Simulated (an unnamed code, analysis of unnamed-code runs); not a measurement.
# Can an added hole hop between S atoms in MgS (Fm-3m)?, part 2 of 2

Aim: the energy barrier that a trapped hole meets when it moves from one S atom to another one nearby in MgS (Fm-3m). The model is a cell of 54 host atoms.

unnamed code; plane-wave PAW DFT, PBEsol+U; relaxation of all atoms of a supercell at fixed charge in a uniform background; PAW set soft_1.

So far. Step 2 (The cell without the carrier): The largest displacement from an ideal site is 0.002 Å. Step 3 (The hole on the first site): The largest changes of the moments are 0.66 μB on S28, 0.01 μB on S10 and 0.01 μB on S46. The largest part sits on the chosen site.

## (4) The hole on the second site

The same start is made on the second site, to get the end of the hop.

Input file B.relax/input.yaml:

```yaml
crystal:
  lattice:
    - [0.0, 7.7725396, 7.7725396]
    - [7.7725396, 0.0, 7.7725396]
    - [7.7725396, 7.7725396, 0.0]
  atoms:
    - { symbol: Mg, position: [0.012983, 0.012817, -0.012707] }
    - { symbol: S, position: [0.166699, 0.16662, 0.166673] }
[... 25 atom lines left out ...]
    - { symbol: S, position: [0.500041, 0.500004, 0.500101] }
[... 3 atom lines left out ...]
    - { symbol: S, position: [0.499963, 0.83343, 0.166745] }
[... 11 atom lines left out ...]
    - { symbol: S, position: [0.833285, 0.500072, 0.166668] }
[... 1 atom line left out ...]
    - { symbol: S, position: [0.833321, 0.499997, 0.500014] }
[... 3 atom lines left out ...]
    - { symbol: S, position: [0.833365, 0.833375, 0.16677], spin: 1.0 }
    - { symbol: Mg, position: [0.653815, 0.653782, 0.34629] }
[... 2 atom lines left out ...]
    - { symbol: S, position: [0.833388, 0.833415, 0.833301] }
total_charge: 1
basis:
  ecutwfc: 420
  xc_grid: 2
hamiltonian:
  xc: pbesol
  hubbard:
    sites: [{ species: S, l: p, u_eff: 8.0 }]
    projectors: ortho-atomic
  pseudopotentials: { kind: paw, paw: { folder: soft_1 }, xc_functional: pbe }
kpoints:
  mp_grid: { grid: [1, 1, 1] }
magnetization:
  spin_polarized: true
  initial_magnetization: 1
  spin_locking: { lock_magnetization: hard }
scf:
  occupations: { method: fermi_dirac, width: 0.01 }
  max_iter: 120
  lower_state_search: "off"
output:
  forces: true
relax:
  f_tol: 0.015
  max_steps: 70
  escape_saddle: false
checkpoint:
  write: "../B.relax.run"
  compress: false
  write_wavefunctions: true
  write_every: 100000
```

Started as:

```bash
$ dft run input.yaml --threads 4 --pin off --max-ram 17899MiB --backend cpu --events-out ev --progress --plain --runs-dir out
```

Numbers of over 12 decimals in the logs are rounded to 6 here.

What it wrote:

```text
[...]
Crystal: 54 atoms, lattice volume = 939.115 Å³
Basis set: ecut = 420 eV, 18197 PW (Γ), exchange–correlation on 150×150×150 points (8 copies of the dense FFT grid, shifted against one another)
Bands: 270, of which v1, the nominal top of the filled ones, is band 216 counted from 1 (215 counted from 0)
Symmetry: 1 space group operations
[...]
k-points: 1
[...]
Starting moments: Σ|m| = 1 μB on 1 of 54 sites
[...]
SCF iter   1: F=—  HF=-75508.805547 eV  |F-HF|=—  |Δ(HF+E_count)|=         —  Δρ=2.12e-2 (↑2.12e-2 ↓2.10e-2)  dr2=1.52e1  dr2_m=2.31e-3  M=1.000 μB ∫|m|=1.081 μB  β_m=0.30  ethr=3.10e-3  ⟨swp⟩=6.5  Hψ=2369  notcnv=0  defer=44
[...]
Occupation matrices written to <dir>
--- Relaxed structure (7 steps of the walk, 6 accepted, 0 SCFs on fresh bases) ---
  F+E_penalty+E_count = -75552.73289854 eV   max|allowed force component| = 4.676e-3 eV/Å
  atoms:
    - { symbol: Mg, position: [0.007191, 0.007166, -0.007033] }
    - { symbol: S, position: [0.167068, 0.167008, 0.165993] }
    [... 25 atoms left out ...]
    - { symbol: S, position: [0.500240, 0.500290, 0.499834] }
    [... 3 atoms left out ...]
    - { symbol: S, position: [0.502561, 0.835746, 0.164329] }
    - { symbol: Mg, position: [0.335884, 0.667138, 0.333023] }
    - { symbol: S, position: [0.501340, 0.833343, 0.498802] }
    [... 9 atoms left out ...]
    - { symbol: S, position: [0.833301, 0.501378, 0.166725] }
    - { symbol: Mg, position: [0.667806, 0.333364, 0.332318] }
    - { symbol: S, position: [0.835706, 0.502701, 0.497473] }
    [... 2 atoms left out ...]
    - { symbol: Mg, position: [0.666413, 0.666165, -2.156795660568367e-5] }
    - { symbol: S, position: [0.833378, 0.833323, 0.166800] }
    - { symbol: Mg, position: [0.659480, 0.659568, 0.340557] }
    [... 3 atoms left out ...]
[key lines of the parts left out:]
SCF converged after 9 iterations
Magnetization: 1.0000 μB (216.0000 up, 215.0000 down)
Free energy (F): -75552.732899 eV
Fermi energy:    5.819292 (↑ 6.716747, ↓ 5.817731) eV
```

The job ended after 2.1 min (4 threads of Arm Neoverse V1, shared host; peak memory 1.7 GiB).

Distances from S50 without and with the hole:

| atom | without (Å) | with (Å) |
| --- | --- | --- |
| Mg39 | 2.59 | 2.70 |
| Mg13 | 2.59 | 2.70 |
| Mg1 | 2.59 | 2.70 |
| Mg37 | 2.59 | 2.88 |
| Mg51 | 2.59 | 2.70 |
| Mg15 | 2.59 | 2.88 |

The largest changes of the moments are 0.66 μB on S50, 0.01 μB on S8 and 0.01 μB on S20. The largest part sits on the chosen site.

## (5) Points on the line between the two structures

All atoms move on the straight line between the two relaxed structures, 3.79 amu^1/2 Å long in mass-weighted terms. Each point starts from the state of the point before, once from either end, so that both localised states can be followed; the midpoint is also started with the carrier shared.

Input file A.x0500/input.yaml:

```yaml
crystal:
  lattice:
    - [0.0, 7.7725396, 7.7725396]
    - [7.7725396, 0.0, 7.7725396]
    - [7.7725396, 7.7725396, 0.0]
  atoms:
    - { symbol: Mg, position: [0.003596, 0.003604, -0.003472] }
    - { symbol: S, position: [0.166733, 0.166783, 0.166351] }
[... 25 atom lines left out ...]
    - { symbol: S, position: [0.500107, 0.500174, 0.499949], spin: 1.0 }
[... 3 atom lines left out ...]
    - { symbol: S, position: [0.500063, 0.833325, 0.166776] }
[... 1 atom line left out ...]
    - { symbol: S, position: [0.500655, 0.832689, 0.499444] }
[... 9 atom lines left out ...]
    - { symbol: S, position: [0.832624, 0.50071, 0.167419] }
[... 1 atom line left out ...]
    - { symbol: S, position: [0.833157, 0.500172, 0.499995] }
[... 4 atom lines left out ...]
    - { symbol: Mg, position: [0.666526, 0.666809, 0.333327] }
[... 2 atom lines left out ...]
    - { symbol: S, position: [0.832258, 0.834643, 0.834665] }
total_charge: 1
basis:
  ecutwfc: 420
  xc_grid: 2
hamiltonian:
  xc: pbesol
  hubbard:
    sites: [{ species: S, l: p, u_eff: 8.0 }]
    projectors: ortho-atomic
  pseudopotentials: { kind: paw, paw: { folder: soft_1 }, xc_functional: pbe }
kpoints:
  mp_grid: { grid: [1, 1, 1] }
magnetization:
  spin_polarized: true
  initial_magnetization: 1
  spin_locking: { lock_magnetization: hard }
scf:
  occupations: { method: fermi_dirac, width: 0.01 }
  max_iter: 120
  lower_state_search: "off"
output:
  forces: true
  eigenvalues: true
  eigenstates: { localisation: true }
  write_density: true
  write_potential: true
  volumetric_format: npy
checkpoint:
  read: "../A.x0375.run"
  write: "../A.x0500.run"
  compress: false
  write_wavefunctions: true
  write_every: 100000
```

What it wrote:

```text
[...]
Warning: checkpoint.read: the run can stay near the saved state's solution: 54 site(s) moved relative to the saved geometry (max |Δs| = 2.704e-3 fractional); [...]
[...]
Crystal: 54 atoms, lattice volume = 939.115 Å³
Basis set: ecut = 420 eV, 18197 PW (Γ), exchange–correlation on 150×150×150 points (8 copies of the dense FFT grid, shifted against one another)
Bands: 270, of which v1, the nominal top of the filled ones, is band 216 counted from 1 (215 counted from 0)
Symmetry: 1 space group operations
[...]
k-points: 1
[...]
Starting moments: Σ|m| = 1 μB on 1 of 54 sites; this step starts from the density that it was given
[...]
SCF iter   6: F=-75552.164113 eV  HF=-75552.164113 eV  |F-HF|=2.17e-9  |Δ(HF+E_count)|=   1.04e-7  Δρ=8.28e-7 (↑7.84e-7 ↓8.28e-7)  dr2=2.16e-8  dr2_m=2.10e-10  M=1.000 μB ∫|m|=1.101 μB  ethr=2.32e-11  ⟨swp⟩=26.5  Hψ=5253  notcnv=0
SCF 1 converged in 6 iterations: F = -75552.164113 eV  dr2 = 2.16e-8
[...]
SCF converged after 6 iterations
[...]
Magnetization: 1.0000 μB (216.0000 up, 215.0000 down)
Absolute magnetization: 1.0976 μB (∫|ρ↑−ρ↓|, with the PAW one-centre terms)
[...]
Per-site moments (μB) at R_I (Å): [(-2.361931218806479e-5, 1.045600), (-8.84908534913573e-5, 1.067461), (5.547330041884347e-5, 1.065545), [... 51 left out ...]
Free energy (F): -75552.164113 eV
[...]
Internal energy: -75552.164113 eV  (E = F + TS)
E sigma→0 (E₀):  -75552.164113 eV
Fermi energy:    5.349705 (↑ 6.675282, ↓ 5.345627) eV
[...]
--- Forces (eV/Å), atoms counted from 1 ---
  atom   1  Mg    -0.00019960    -0.00064802    -0.69010916
  atom   2  S      0.00013172     0.00610655    -0.00459540
  [... 6 atoms left out ...]
  atom   9  Mg    -0.01019564    -0.00412990     0.16111646
  [... 18 atoms left out ...]
  atom  28  S      0.00013647     0.00136064    -0.07011825
  [... 3 atoms left out ...]
  atom  32  S     -0.00060022    -0.00747580    -0.49623607
  [... 1 atom left out ...]
  atom  34  S      0.00662158    -0.00148388    -0.34105071
  [... 9 atoms left out ...]
  atom  44  S     -0.00690579    -0.00263225    -0.34051286
  [... 1 atom left out ...]
  atom  46  S      0.00001226     0.00744480    -0.50120665
  [... 2 atoms left out ...]
  atom  49  Mg    -0.00082524     0.00421630     0.16483358
  atom  50  S     -0.00034796    -0.00323480    -0.13598660
  atom  51  Mg    -0.00062240    -0.00037051     1.47028300
  [... 1 atom left out ...]
  atom  53  Mg     0.00951905    -0.00320529     0.16492466
  [... 1 atom left out ...]
  max |Σ_I F_I| component: 2.77e-6 eV/Å
--- Band table (eV) ---
[...]
Occupation matrices written to <dir>
```

The job ended after 22 s (4 threads; peak memory 1.6 GiB; 85 s of CPU time).

From eigenstates.tsv, first k-point; energies on the run's zero. The participation number counts the atoms that a state is spread over, of 54; bands count from 0.

| spin | band | energy (eV) | occupation | participation | largest share on | share |
| --- | --- | --- | --- | --- | --- | --- |
| down | 209 | 3.222 | 1.00 | 16.0 | S50 | 0.18 |
| down | 210 | 3.245 | 1.00 | 19.8 | S50 | 0.11 |
| down | 211 | 3.272 | 1.00 | 18.3 | S50 | 0.15 |
| down | 212 | 3.691 | 1.00 | 11.7 | S50 | 0.25 |
| down | 213 | 3.716 | 1.00 | 9.5 | S50 | 0.29 |
| down | 214 | 3.747 | 1.00 | 7.2 | S50 | 0.34 |
| down | 215 | 6.944 | 0.00 | 2.2 | S28 | 0.66 |
| down | 216 | 9.863 | 0.00 | 11.3 | Mg33 | 0.19 |
| down | 217 | 9.940 | 0.00 | 16.5 | Mg35 | 0.13 |
| down | 218 | 10.064 | 0.00 | 22.6 | Mg29 | 0.12 |
| down | 219 | 10.217 | 0.00 | 36.1 | Mg35 | 0.05 |
| up | 210 | 3.214 | 1.00 | 15.9 | S50 | 0.18 |
| up | 211 | 3.254 | 1.00 | 19.8 | S50 | 0.13 |
| up | 212 | 3.267 | 1.00 | 18.3 | S50 | 0.14 |
| up | 213 | 3.688 | 1.00 | 11.5 | S50 | 0.25 |
| up | 214 | 3.714 | 1.00 | 9.3 | S50 | 0.29 |
| up | 215 | 3.749 | 1.00 | 7.4 | S50 | 0.34 |
| up | 216 | 9.601 | 0.00 | 9.7 | Mg33 | 0.20 |
| up | 217 | 9.929 | 0.00 | 14.4 | Mg35 | 0.16 |
| up | 218 | 9.994 | 0.00 | 18.0 | Mg29 | 0.15 |
| up | 219 | 10.174 | 0.00 | 34.7 | Mg47 | 0.06 |
| up | 220 | 10.214 | 0.00 | 36.0 | Mg35 | 0.05 |

Under PBEsol+U (8 eV) at the zone centre alone, the highest filled state is spin up, spread over 7 of 54 atoms, and the lowest empty one, 3.19 eV above it, is spin down, spread over 2 of 54 atoms.

The largest moments in the atoms' spheres: S28 0.62, S46 0.01, S26 0.01, S30 0.01, S32 0.01, S16 0.01 μB.

Spin density in the ac plane at fractional y = 0.667, through the centre, with atoms of Mg within 0.45 Å of it.

Ten even steps from '0' (-0.27 × 1e-2 e/Å³) to '9' (2.07 × 1e-2 e/Å³), each cell a mean:
```
1111111111111111111111111111111
1111111111111111111111111111111
1111111111111111111111111111111
1111111111111111111111111111111
1111111111111111111111111111111
1111111111111111111111111111111
1111111111111111111111111111111
1111111111111111111111111111111
1111111111111111111111111111111
1111111111000011111111111111111
1111111111110001111111111111111
1111111011232100011111111111111
1111111001367520001111111111111
1111111001369962000111111111111
1111111111147984200111111111111
1111111111003454210111111111111
1111111111111122111110111111111
1111111111111000111111111111111
1111111111111000111111111111111
1111111111111111111111111111111
1111111111111111111111111111111
1111111111111111111111111111111
1111111111111111111111111111111
1111111111111111111111111111111
```
Columns run along a (11.0 Å), rows up along c (11.0 Å). Atoms in or near the plane, at fractional coordinates: Mg at (0.00, 0.00), Mg at (0.01, 0.34), Mg at (0.00, 0.67), Mg at (0.33, 0.00), Mg at (0.33, 0.32), Mg at (0.33, 0.67), Mg at (0.67, 0.00), Mg at (0.67, 0.33), Mg at (0.67, 0.67).

Valence density in the ac plane at fractional y = 0.667, through the centre, with atoms of Mg within 0.45 Å of it. It is the smooth field of the valence electrons, not physical close to the nuclei.

Ten steps, logarithmic in the rise over the least value, from '0' (0 e/Å³) to '9' (22 e/Å³), each cell a mean:
```
9840000005885000000389610000027
4420000000242000000013300000001
0000000000000000000000000000000
0000000000000000000000000000000
0000000000000000000000000000000
0000000001000000000000000000000
5100000036630000001564000000046
9710000038983000001799500000059
9730000005884000000489610000026
3310000000231000000013300000000
0000000000000000000000000000000
0000000000000000000000000000000
0000000000000000000000000000000
0000000000000000000000000000001
6300000035410000001564000000047
9730000048971000001799500000048
8740000017984000000489610000015
1210000001342000000013200000000
0000000000000000000000000000000
0000000000000000000000000000000
0000000000000000000000000000000
0000000000000000000000000000000
4100000026630000001564000000036
9610000038983000001799400000059
```
Columns run along a (11.0 Å), rows up along c (11.0 Å). Atoms in or near the plane, at fractional coordinates: Mg at (0.00, 0.00), Mg at (0.01, 0.34), Mg at (0.00, 0.67), Mg at (0.33, 0.00), Mg at (0.33, 0.32), Mg at (0.33, 0.67), Mg at (0.67, 0.00), Mg at (0.67, 0.33), Mg at (0.67, 0.67).

Electrostatic potential energy in the ac plane at fractional y = 0.667, through the centre, with atoms of Mg within 0.45 Å of it. With pseudopotentials it is smooth inside the atoms' cores, unlike the true potential.

Ten even steps from '_' (-75 eV) to '@' (11 eV), each cell a mean:
```
__..**%%@@@@@@@@%%==..__==%%@@@@@@@@@@**::__--##@@@@@@@@@@##--
**++##%%@@@@@@@@@@%%##****%%@@@@@@@@@@@@##****%%@@@@@@@@@@@@%%
@@@@@@@@@@@@@@@@@@@@@@@@@@@@@@@@@@@@@@@@@@@@@@@@@@@@@@@@@@@@@@
@@@@@@@@@@@@@@@@@@@@@@@@@@@@@@@@@@@@@@@@@@@@@@@@@@@@@@@@@@@@@@
@@@@@@@@@@@@@@@@@@@@@@@@@@@@@@@@@@@@@@@@@@@@@@@@@@@@@@@@@@@@@@
@@@@@@@@@@@@@@@@%%%%%%@@@@@@@@@@@@@@%%%%%%@@@@@@@@@@@@@@@@%%%%
++%%@@@@@@@@@@%%**::--**@@@@@@@@@@@@##==--**%%@@@@@@@@@@%%++--
__--##@@@@@@@@@@**____..**@@@@@@@@@@##::____++%%@@@@@@@@%%==__
__..**%%@@@@@@@@%%++....++%%@@@@@@@@@@**::__--##@@@@@@@@@@##--
****##@@@@@@@@@@@@%%##**##%%@@@@@@@@@@@@%%****%%@@@@@@@@@@@@%%
@@@@@@@@@@@@@@@@@@@@@@@@@@@@@@@@@@@@@@@@@@@@@@@@@@@@@@@@@@@@@@
@@@@@@@@@@@@@@@@@@@@@@@@@@@@@@@@@@@@@@@@@@@@@@@@@@@@@@@@@@@@@@
@@@@@@@@@@@@@@@@@@@@@@@@@@@@@@@@@@@@@@@@@@@@@@@@@@@@@@@@@@@@@@
%%@@@@@@@@@@@@@@%%%%@@@@@@@@@@@@@@@@%%%%%%@@@@@@@@@@@@@@@@%%%%
--##@@@@@@@@@@%%**==++##@@@@@@@@@@@@##==--**%%@@@@@@@@@@%%++::
__::##@@@@@@@@%%++____--##@@@@@@@@@@##::____++%%@@@@@@@@%%++__
....++%%@@@@@@@@##--____++%%@@@@@@@@%%**::__--##@@@@@@@@@@%%++
######%%@@@@@@@@@@%%**++**%%@@@@@@@@@@@@%%****%%@@@@@@@@@@@@@@
@@@@@@@@@@@@@@@@@@@@@@@@@@@@@@@@@@@@@@@@@@@@@@@@@@@@@@@@@@@@@@
@@@@@@@@@@@@@@@@@@@@@@@@@@@@@@@@@@@@@@@@@@@@@@@@@@@@@@@@@@@@@@
@@@@@@@@@@@@@@@@@@@@@@@@@@@@@@@@@@@@@@@@@@@@@@@@@@@@@@@@@@@@@@
@@@@@@@@@@@@@@@@%%%%%%@@@@@@@@@@@@@@%%%%%%@@@@@@@@@@@@@@@@%%%%
++%%@@@@@@@@@@%%**--==##@@@@@@@@@@@@##==--**%%@@@@@@@@@@%%**==
__--%%@@@@@@@@@@**..__..**@@@@@@@@@@##::____++%%@@@@@@@@%%==__
```
Columns run along a (11.0 Å; values clipped at the 3rd and 97th percentile), rows up along c (11.0 Å). Atoms in or near the plane, at fractional coordinates: Mg at (0.00, 0.00), Mg at (0.01, 0.34), Mg at (0.00, 0.67), Mg at (0.33, 0.00), Mg at (0.33, 0.32), Mg at (0.33, 0.67), Mg at (0.67, 0.00), Mg at (0.67, 0.33), Mg at (0.67, 0.67).

Free energies from the first end:

| started from | fraction | energy (eV) | moment change on S28 (μB) | on S50 (μB) |
| --- | --- | --- | --- | --- |
| first site | 0 | 0.000 | 0.66 | 0.00 |
| first site | 0.125 | 0.036 | 0.65 | 0.00 |
| first site | 0.25 | 0.144 | 0.64 | 0.00 |
| first site | 0.375 | 0.322 | 0.63 | 0.00 |
| first site | 0.5 | 0.569 | 0.62 | 0.00 |
| first site | 0.625 | 0.883 | 0.61 | 0.00 |
| second site | 0.875 | 0.037 | 0.00 | 0.65 |
| second site | 0.75 | 0.145 | 0.00 | 0.64 |
| second site | 0.625 | 0.323 | 0.00 | 0.63 |
| second site | 0.5 | 0.570 | 0.00 | 0.62 |
| second site | 0.375 | 0.886 | 0.00 | 0.61 |
| shared | 0.5 | 0.569 | 0.62 | 0.00 |
| second site | 1 | 0.000 | 0.00 | 0.66 |

## (6) Summary of results

```yaml
barrier_forward: 0.57 eV
barrier_backward: 0.57 eV
distance_of_the_two_sites_without_the_carrier: 5.18 Å
carrier_at_the_midpoint: on one site
```

On this line the hole must cross 0.57 eV to hop 5.18 Å; both ends have the same energy within 0.005 eV. At the midpoint the lowest state found keeps the carrier on one site, so the two localised curves cross in a cusp. This suggests weak coupling and a hop slower than the barrier alone implies, though U itself penalises the shared state. The start with the carrier shared fell onto one site. With an assumed attempt frequency of 1e13 per second the rate at 300 K would be 3e+03 per second for this barrier, if every crossing succeeded. A straight line need not be the lowest path, so the true barrier at this U can be lower, or higher if the ends can still break their symmetry. A shorter hop, 3.66 Å to S46, was not computed. No run compares the localised hole with one spread in the band, so its binding is unknown and the barrier may exceed it. The program's search for lower electronic states was switched off in all runs, so that each state is followed; none is shown to be the lowest at its structure. No image-charge correction is applied; it nearly cancels along the line while the charge stays localised. Limits: sampling at the zone centre alone can move energies of charged and open-shell states by tenths of an eV or more in cells of this size; gap and trapping depend on the U chosen (S p 8.0 eV).

[Logs are printed without paths, hosts, clocks, repeated set-up lines and the standing remarks that a program may print on its own settings, such as how far it seeks lower states.]

[Hosts, paths, dates, database ids (printed as entryN), source tags and the programs' standing remarks are cut or masked in the printed files.]
